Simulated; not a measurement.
# MnGa2S4: which magnetic order is lowest, part 2 of 2

Wanted: the moments of MnGa2S4 and the energy of each order that was tried.

Plane-wave spin-polarised DFT; first run at PBEsol with U = 2.4 eV on Mn d; each input names its own settings.

So far, largest site moment (μB): step 2 (start 1: ferro +) 4.19; step 3 (order 2, typed as antiferro q=(1/2,1/2,0) +−) 4.16; step 4 (run 3 (antiferro q=(0,1/2,0) +−)) 4.16.

In doubt: couplings from runs with rigid moments are approximate, which bears on exchange couplings and what follows from them.

### 5. Start 4: antiferro q=(1/2,0,0) +−

Level of this step: PBEsol with U = 2.4 eV on Mn d; plane-wave spin-polarised DFT, collinear, default PAW files, self-consistent single point.

The density is converged from the given moments; the state reached depends on that start.

To compare like with like, the orbital state of the lowest run so far is carried over.

This order needs a doubled cell of 14 atoms.

This run holds the same structure in another cell (a 6.237 → 12.474 Å, b 7.419 → 3.710 Å).

File input.yaml:

```yaml
crystal:
  lattice:
    - [12.474076, 0.0, 0.0]
    - [0.0, 3.709567, 0.0]
    - [-0.039291, 0.0, 6.778263]
  atoms:
    - { symbol: Mn, position: [0.1835085, 0.0, 0.65251], spin: 4.5 }
    - { symbol: Mn, position: [0.6835085, 0.0, 0.65251], spin: -4.5 }
    - { symbol: Ga, position: [0.4508015, 0.5, 0.851202] }
    - { symbol: Ga, position: [0.9508015, 0.5, 0.851202] }
    - { symbol: Ga, position: [0.177178, 0.5, 0.168727] }
    - { symbol: Ga, position: [0.677178, 0.5, 0.168727] }
    - { symbol: S, position: [0.4917235, 0.0, 0.656303] }
    - { symbol: S, position: [0.9917235, 0.0, 0.656303] }
    - { symbol: S, position: [0.2539155, 0.0, 0.324593] }
    - { symbol: S, position: [0.7539155, 0.0, 0.324593] }
    - { symbol: S, position: [0.2564815, 0.5, 0.846913] }
    - { symbol: S, position: [0.7564815, 0.5, 0.846913] }
    - { symbol: S, position: [0.4988915, 0.5, 0.165751] }
    - { symbol: S, position: [0.9988915, 0.5, 0.165751] }
magnetization:
  spin_polarized: true
kpoints:
  mp_grid: { grid: [3, 8, 6] }
hamiltonian:
  xc: pbesol
  hubbard:
    occupation_matrices:
      a0_more:
        matrix:
          - [0.9878, -0.0038, 0.0, 0.001, 0.0]
          - [-0.0038, 0.9907, 0.0, -0.0008, 0.0]
          - [0.0, 0.0, 0.9855, 0.0, 0.0043]
          - [0.001, -0.0008, 0.0, 0.9869, 0.0]
          - [0.0, 0.0, 0.0043, 0.0, 0.9885]
      a0_less:
        matrix:
          - [0.0985, 0.0194, 0.0, -0.0219, 0.0]
          - [0.0194, 0.0786, 0.0, 0.0225, 0.0]
          - [0.0, 0.0, 0.0892, 0.0, -0.0405]
          - [-0.0219, 0.0225, 0.0, 0.0927, 0.0]
          - [0.0, 0.0, -0.0405, 0.0, 0.0574]
    sites:
      - { site: 0, l: d, u_eff: 2.4, starting_ns: [{ spin: up, occupation_matrix: a0_more }, { spin: down, occupation_matrix: a0_less }] }
      - { site: 1, l: d, u_eff: 2.4, starting_ns: [{ spin: up, occupation_matrix: a0_less }, { spin: down, occupation_matrix: a0_more }] }
    projectors: ortho-atomic
scf:
  occupations: { method: fermi_dirac, width: 0.1 }
  lower_state_search: "off"
checkpoint:
  write: ground.run
  compress: false
  write_wavefunctions: false
  write_every: 100000
```

Run with:

```
$ dft run input.yaml --threads 4 --pin off --max-ram 8192MiB --backend cpu --events-out ev --progress --plain --runs-dir out
```

Numbers of over 12 decimals in the logs are rounded to 6 here.

Output:

```text
[...]
Crystal: 14 atoms, lattice volume = 313.653 Å³
Basis set: ecut = 420 eV, 6113 PW (Γ)
Bands: 84, of which v1, the nominal top of the filled ones, is band 65 counted from 1 (64 counted from 0)
Symmetry: 2 space group operations
[...]
k-points: 50 of 144 (time reversal used)
[...]
Starting moments: Σ|m| = 9 μB on 2 of 14 sites
[...]
Free energy (F): -29796.372768 eV
[...]
Internal energy: -29796.370909 eV  (E = F + TS)
E sigma→0 (E₀):  -29796.371838 eV
Entropy (-TS):   -0.001859 eV (-0.133 meV/atom)
Fermi energy:    6.302052 eV
[...]
--- Specified on-site occupations, and those of the state reported ---
  electrons in the specified blocks: 10.7116 specified, 10.6786 found
[...]
Occupation matrices written to <dir>
[key lines of the parts left out:]
SCF converged after 13 iterations
Magnetization: 0.0000 μB (65.0000 up, 65.0000 down)
```

It took 40 s on 4 threads of Arm Neoverse V2, shared host; peak memory 2.2 GiB.

The run ends antiferromagnetic, with moments up to 4.19 μB, 0.778 meV an atom below the first run in free energy.

### 6. Start 5: antiferro q=(1/2,1/2,0) +−

An open shell under U can end in several orbital states, so this order is run again from the occupation matrices of the lowest run so far.

input.yaml, the sections that differ from step 5:

```yaml
crystal:
  lattice:
    - [12.474076, 0.0, 0.0]
    - [6.237038, 3.709567, 0.0]
    - [-0.039291, 0.0, 6.778263]
  atoms:
    - { symbol: Mn, position: [0.1835085, 0.0, 0.65251], spin: 4.5 }
    - { symbol: Mn, position: [0.6835085, 0.0, 0.65251], spin: -4.5 }
    - { symbol: Ga, position: [0.2008015, 0.5, 0.851202] }
    - { symbol: Ga, position: [0.7008015, 0.5, 0.851202] }
    - { symbol: Ga, position: [0.927178, 0.5, 0.168727] }
    - { symbol: Ga, position: [0.427178, 0.5, 0.168727] }
    - { symbol: S, position: [0.4917235, 0.0, 0.656303] }
    - { symbol: S, position: [0.9917235, 0.0, 0.656303] }
    - { symbol: S, position: [0.2539155, 0.0, 0.324593] }
    - { symbol: S, position: [0.7539155, 0.0, 0.324593] }
    - { symbol: S, position: [0.0064815, 0.5, 0.846913] }
    - { symbol: S, position: [0.5064815, 0.5, 0.846913] }
    - { symbol: S, position: [0.2488915, 0.5, 0.165751] }
    - { symbol: S, position: [0.7488915, 0.5, 0.165751] }
kpoints:
  mp_grid: { grid: [5, 10, 5] }
# magnetization, hamiltonian, scf, checkpoint: as in step 5
```

Output:

```text
[...]
Crystal: 14 atoms, lattice volume = 313.653 Å³
Basis set: ecut = 420 eV, 6111 PW (Γ)
Bands: 84, of which v1, the nominal top of the filled ones, is band 65 counted from 1 (64 counted from 0)
Symmetry: 2 space group operations
[...]
k-points: 78 of 250 (time reversal used)
[...]
Starting moments: Σ|m| = 9 μB on 2 of 14 sites
[...]
Free energy (F): -29796.476515 eV
[...]
Internal energy: -29796.475650 eV  (E = F + TS)
E sigma→0 (E₀):  -29796.476083 eV
Entropy (-TS):   -0.000865 eV (-0.062 meV/atom)
Fermi energy:    6.371812 eV
[...]
--- Specified on-site occupations, and those of the state reported ---
  electrons in the specified blocks: 10.7116 specified, 10.7099 found
[...]
Occupation matrices written to <dir>
[key lines of the parts left out:]
SCF converged after 12 iterations
Magnetization: 0.0000 μB (65.0000 up, 65.0000 down)
```

The job ended after 65 s (4 threads; peak memory 3.1 GiB; 4.3 min of CPU time).

The run ends antiferromagnetic, with moments up to 4.16 μB, 8.19 meV an atom below the first run in free energy.

It ends on the same state as the earlier run of this order.

### 7. Start 6: ferro +

The same order again, its shells started from the orbital state of the lowest run.

File input.yaml:

```yaml
crystal:
  lattice:
    - [6.237038, 0.0, 0.0]
    - [0.0, 3.709567, 0.0]
    - [-0.039291, 0.0, 6.778263]
  atoms:
    - { symbol: Mn, position: [0.367017, 0.0, 0.65251], spin: 4.5 }
    - { symbol: Ga, position: [0.901603, 0.5, 0.851202] }
    - { symbol: Ga, position: [0.354356, 0.5, 0.168727] }
    - { symbol: S, position: [0.983447, 0.0, 0.656303] }
    - { symbol: S, position: [0.507831, 0.0, 0.324593] }
    - { symbol: S, position: [0.512963, 0.5, 0.846913] }
    - { symbol: S, position: [0.997783, 0.5, 0.165751] }
magnetization:
  spin_polarized: true
kpoints:
  mp_grid: { grid: [6, 8, 6] }
hamiltonian:
  xc: pbesol
  hubbard:
    occupation_matrices:
      a0_more:
        matrix:
          - [0.9878, -0.0038, 0.0, 0.001, 0.0]
          - [-0.0038, 0.9907, 0.0, -0.0008, 0.0]
          - [0.0, 0.0, 0.9855, 0.0, 0.0043]
          - [0.001, -0.0008, 0.0, 0.9869, 0.0]
          - [0.0, 0.0, 0.0043, 0.0, 0.9885]
      a0_less:
        matrix:
          - [0.0985, 0.0194, 0.0, -0.0219, 0.0]
          - [0.0194, 0.0786, 0.0, 0.0225, 0.0]
          - [0.0, 0.0, 0.0892, 0.0, -0.0405]
          - [-0.0219, 0.0225, 0.0, 0.0927, 0.0]
          - [0.0, 0.0, -0.0405, 0.0, 0.0574]
    sites:
      - { site: 0, l: d, u_eff: 2.4, starting_ns: [{ spin: up, occupation_matrix: a0_more }, { spin: down, occupation_matrix: a0_less }] }
    projectors: ortho-atomic
scf:
  occupations: { method: fermi_dirac, width: 0.1 }
  lower_state_search: "off"
checkpoint:
  write: ground.run
  compress: false
  write_wavefunctions: false
  write_every: 100000
```

Output:

```text
[...]
Crystal: 7 atoms, lattice volume = 156.827 Å³
Basis set: ecut = 420 eV, 3055 PW (Γ)
Bands: 42, of which v1, the nominal top of the filled ones, is band 33 counted from 1 (32 counted from 0)
Symmetry: 2 space group operations
[...]
k-points: 100 of 288 (time reversal used)
[...]
Starting moments: Σ|m| = 4.5 μB on 1 of 7 sites
[...]
Free energy (F): -14898.180937 eV
[...]
Internal energy: -14898.179838 eV  (E = F + TS)
E sigma→0 (E₀):  -14898.180388 eV
Entropy (-TS):   -0.001098 eV (-0.157 meV/atom)
Fermi energy:    6.281730 eV
[...]
--- Specified on-site occupations, and those of the state reported ---
  electrons in the specified blocks: 5.3558 specified, 5.3373 found
[...]
Occupation matrices written to <dir>
[key lines of the parts left out:]
SCF converged after 12 iterations
Magnetization: 4.9992 μB (34.9996 up, 30.0004 down)
```

Wall time 36 s (4 threads); peak memory 1.3 GiB; 2.4 min of CPU time.

The run ends ferromagnetic, with moments up to 4.19 μB.

It ends on the same state as the earlier run of this order.

### 8. Energies of the orders

Lowest of the starts tried; no proof of the ground state. Ranking, by row:

```tsv
typed order	final state	order kept	energy over the lowest (meV an atom)	energy (meV a magnetic atom)	largest moment (μB)	net moment (μB a cell)	atoms
antiferro q=(0,1/2,0) +-	antiferromagnetic	yes	0	0	4.156	0	14
antiferro q=(1/2,1/2,0) +-	antiferromagnetic	yes	0.191	1.339	4.157	0	14
antiferro q=(1/2,0,0) +-	antiferromagnetic	yes	7.602	53.21	4.186	0	14
ferro +	ferromagnetic	yes	8.38	58.66	4.19	4.999	7
```

### 9. Do the couplings give these energies?

Couplings from a run on the lowest state (rigid moments), the nearest shells, then any above a tenth of the largest J:

```tsv
pair	distance (Å)	mean J (meV)	range within the shell (meV)
Mn–Mn	3.71	-13.2	0
Mn–Mn	6.24	-0.485	0
Mn–Mn	6.78	-0.320	0
Mn–Mn	7.26	-0.459	0
Mn–Mn	7.42	-0.0735	0
Mn–Mn	7.73	-0.494	0
Mn–Mn	9.18	-0.0698	0
Mn–Mn	9.24	-0.0240	0
```

With E = −Σ J e·e over ordered pairs, summed pair by pair out to 11.81 Å, the orders cost (meV a magnetic atom):

```tsv
typed order	self-consistent	from the couplings
antiferro q=(0,1/2,0) +-	0.0	0.0
antiferro q=(1/2,1/2,0) +-	1.3	1.6
antiferro q=(1/2,0,0) +-	53.2	54.4
ferro +	58.7	60.7
```

### 10. Summary of results

```
lowest state found                : antiferromagnetic (typed antiferro q=(0,1/2,0) +−)
largest site moment in that state : 4.16 μB
net moment a cell in that state   : 0 μB
next state                        : antiferromagnetic, 1.34 meV a magnetic atom higher
```

In words: Of the runs that finished, the antiferromagnetic state from the start «antiferro q=(0,1/2,0) +−» lies lowest, with moments up to 4.16 μB, 1.3 meV a magnetic atom below the next, another antiferromagnetic state. The two lowest states lie so close that the mesh, the functional or spin–orbit coupling could swap them. The moments on Mn change by no more than 1 % between the orders, so they keep their size. The couplings rank the orders as the self-consistent runs do; the largest miss is 2.02 meV, on an order at 58.7 meV.

Caveats: The k meshes of the cells are not all equivalent, which blurs small differences. Only 4 distinct collinear end states were compared; further patterns, canted and longer-period orders are not in the ranking. The cell is a computed entry of a database, at its computed volume; whether it is the phase that this substance takes at low temperature was not checked, so the results belong to this structure alone. The program's own search for lower states was off in the run that this rests on.

[Logs and program files are shortened in this print: banners, set-up blocks, solver, clock and traceback lines can be left out without a mark of their own.]

[Logs are printed without paths, hosts, clocks, repeated set-up lines and the standing remarks that a program may print on its own settings, such as how far it seeks lower states.]

[Hosts, paths, dates, database ids (printed as entryN), source tags and the programs' standing remarks are cut or masked in the printed files.]

[Where a cell is said to come from a database of computed structures, the database is the Materials Project.]
